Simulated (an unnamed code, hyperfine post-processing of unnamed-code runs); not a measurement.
# Fermi-contact shifts in Fe(OH)2, part 2 of 2

How far does Fe shift the 1H and 17O resonances of Fe(OH)2 at 330 K?

DFT, PBEsol+U, plane-wave PAW, default files, collinear spin, scalar-relativistic.

So far. Step 2 (All moments parallel): Spin density in the ac plane at fractional y = 0.333, with atoms of O and H within 0.2 Å of it.

In doubt: where a d or f shell is part filled, a hybrid can land on a higher state (unnamed code), so the values of those runs are not to be relied on.

## 4. The ladder of functionals

Spin transfer to the ligands hangs on how far the functional delocalises the open shell, so other levels show how much the fields depend on it.

Contact fields (T) with all moments parallel; times on 4 threads of Intel Xeon Platinum 8488C (Sapphire Rapids), shared host. B3LYP ran on a 5×5×3 mesh, against 7×7×5 for the first row.

```tsv
level	moment (μB)	time	H	O
PBEsol +U Fe 4 eV	8.00	9.7 s	0.0520	10.5
PBEsol +U Fe 2.5 eV	8.00	7.8 s	0.0517	11.4
B3LYP (in doubt)	8.00	40 s	0.0319	12.2
```

## 5. Scaling to the paramagnet

The shift is δ = B · g μB (S + 1) / (3 k_B (T − Θ)) with g = 2; at 330 K and Θ = 0 K one tesla gives 4071 ppm. The anisotropy is a sum over point dipoles on the Fe ions, scaled alike; on atoms bound to Fe, spin in their own p shell adds an anisotropy that this leaves out.

```tsv
site	nucleus	δ_iso (ppm)	reduced anisotropy (ppm)	asymmetry
H	1H	212	2130	0.00
O	17O	42700	-1230	0.00
```

The reduced anisotropy is δ_zz − δ_iso, with zz the principal value farthest from δ_iso. The Weiss constant adds its own doubt: exchange couplings from semilocal functionals with a U can miss even their sign, and a Θ lower by 100 K would lower every shift by 23 %.

1H MAS at 2.35 T (100.1 MHz), 20 kHz, 330 K; contact and dipolar shift alone, no orbital or quadrupolar part; lines under 1.5 % of the strongest are left out. Lines of the NMR spectrum (strongest = 100):

```tsv
position (ppm)	label	intensity
-1387.4	H -8	1.6
-1187.5	H -7	5.3
-987.7	H -6	21
-787.8	H -5	69
-587.9	H -4	100
-388.0	H -3	68
-188.1	H -2	46
11.8	H -1	16
211.7	H centre	31
411.5	H +1	42
611.4	H +2	22
811.3	H +3	22
1011.2	H +4	35
1211.1	H +5	13
1411.0	H +6	24
1610.9	H +7	25
1810.7	H +8	26
2010.6	H +9	18
2210.5	H +10	10
2410.4	H +11	4.7
2610.3	H +12	1.8
```

## 6. A run that failed

One trial run was spoilt on purpose (too few SCF iterations).

input.yaml reads:

```yaml
crystal:
  lattice:
    - [6.48668668, 0.0, 0.0]
    - [-1.62167167, 2.80881773, 0.0]
    - [0.0, 0.0, 4.48560412]
  atoms:
    - { symbol: Fe, position: [0.0, 0.0, 0.0], spin: 4.0 }
    - { symbol: Fe, position: [0.5, 0.0, 0.0], spin: 4.0 }
    - { symbol: O, position: [0.3333918668, 0.3333918668, 0.2296120939] }
    - { symbol: O, position: [0.8333918668, 0.3333918668, 0.2296120939] }
    - { symbol: O, position: [0.1666081332, 0.6666081332, 0.7703879061] }
    - { symbol: O, position: [0.6666081332, 0.6666081332, 0.7703879061] }
    - { symbol: H, position: [0.3334823974, 0.3334823974, 0.4473544769] }
    - { symbol: H, position: [0.8334823974, 0.3334823974, 0.4473544769] }
    - { symbol: H, position: [0.1665176026, 0.6665176026, 0.5526455231] }
    - { symbol: H, position: [0.6665176026, 0.6665176026, 0.5526455231] }
magnetization:
  spin_polarized: true
kpoints:
  mp_grid: { grid: [7, 7, 5] }
scf:
  lower_state_search: "off"
  occupations: { method: fermi_dirac, width: 0.02 }
  max_iter: 5
hamiltonian:
  xc: pbesol
  hubbard: [{ species: Fe, l: d, u_eff: 4 }]
output:
  efg:
    contact_densities: true
    quadrupole_moments_barn: { O: -0.02558, H: 0.00285783 }
  forces: true
```

The run is started by

```sh
> dft run input.yaml --threads 4 --pin off --max-ram 8192MiB --backend cpu --events-out ev --progress --plain --runs-dir out
```

Numbers of over 12 decimals in the logs are rounded to 6 here.

The log of the run:

```text
Fe: projections on atomic orbitals take those of the free atom [Ne] 3s2 3p6 3d6 4s2, of charge +0.00 (hamiltonian.pseudopotentials.projection_atoms); the dataset's partial waves leave at most 1.1e-6 of an orbital's norm unspanned inside its sphere
O: projections on atomic orbitals take those of the free atom [He] 2s2 2p4, of charge +0.00 (hamiltonian.pseudopotentials.projection_atoms); the dataset's partial waves leave at most 1.9e-8 of an orbital's norm unspanned inside its sphere
H: projections on atomic orbitals take those of the free atom 1s1, of charge +0.00 (hamiltonian.pseudopotentials.projection_atoms); the dataset's partial waves leave at most 1.2e-11 of an orbital's norm unspanned inside its sphere
Engine: dft, x86_64-unknown-linux-gnu
Pseudopotentials: kind: paw
Pseudopotential: Fe, paw, valence charge 16, recommended cutoff 420 eV (normal), Fe.paw
Pseudopotential: O, paw, valence charge 6, recommended cutoff 420 eV (normal), O.paw
Pseudopotential: H, paw, valence charge 1, recommended cutoff 420 eV (normal), H.paw
Functional definition: PBEsol
  exchange = pbesol_x
[...]
Mixer restart at iter 4: flushing history
spin-set hold released at iteration 4 (the charge has settled, or the pull on large starting moments outlasts its swing): the magnetisation degrees of freedom join the quasi-Newton model from the next iteration; the mixer history was flushed
SCF iter   5: F=—  HF=-11200.377811 eV  |F-HF|=—  |Δ(HF+E_count)|=   4.02e-1  Δρ=2.02e-2 (↑1.14e-2 ↓2.02e-2)  dr2=1.65e-1  dr2_m=1.36e-1  M=8.000 μB ∫|m|=8.031 μB  β_m=0.61  ethr=8.40e-4  ⟨swp⟩=1.0  Hψ=15576  notcnv=0
Occupation matrices written to <dir>
Error: did not converge after 5 iterations: onsite_residual = 5.39e-1 (threshold 1.00e-7), under the density mixer `msr1`, which `scf.mixing.algorithm: auto` chose by the deck's other keys (type `scf.mixing.algorithm: msr1` to keep it); raise `scf.max_iter`, which need not help a stalled SCF, or adjust the mixing (`scf.mixing`) or, under a smearing, its width (`scf.occupations.width`, in either direction: another width is another result); this SCF holds its density and magnetisation to the symmetry operations that it keeps, and cannot end on a state that breaks one of them: if the state sought breaks one, re-run with `crystal.symmetry.detect: [rest of the remark cut]
```

It took 3.7 s on 4 threads of Intel Xeon Platinum 8488C (Sapphire Rapids), shared host; peak memory 0.74 GiB.

It did not converge. It gives no fields.

## 7. Outcome

* spin of Fe: 2.00
* Weiss constant, mean field (rough, not used): -4 K
* 1H contact shift at 330 K, Θ = 0 K: 212 ppm
* 17O contact shift at 330 K, Θ = 0 K: 42700 ppm

**Reading.** At 330 K the Fe moments shift 1H on H by 212 ppm and 17O on O by 42700 ppm, scaled with a pure Curie law. No measured Weiss constant is at hand, and the one from single flips is too rough to scale with, so the shifts are given for a pure Curie law; each 30 K of Θ would move them by about 9 %. Over the levels shown that keep the moment and carry no mark, the field at H runs from 0.0517 T (PBEsol +U Fe 2.5 eV) to 0.0520 T (PBEsol +U Fe 4 eV). 1 further run of this session (trial settings, or flips that did not finish) is not shown. All this holds only well above the ordering temperature and the strongest exchange, neither of which is computed. The orbital (chemical) shift and the pseudocontact shift from g anisotropy are not included. The moment is taken as spin only; Fe in this state can carry an orbital part, which raises the real effective moment. For anions bound to the magnetic ion the point-dipole anisotropy lacks the spin in their own p orbitals, and their lines are broad and relax fast. The dipole sum is for a spherical crystallite; bulk susceptibility, which broadens real lines, and quadrupolar couplings are left out.

[Logs are printed without paths, hosts, clocks, repeated set-up lines and the standing remarks that a program may print on its own settings, such as how far it seeks lower states.]

[Hosts, paths, dates, database ids (printed as entryN), source tags and the programs' standing remarks are cut or masked in the printed files.]
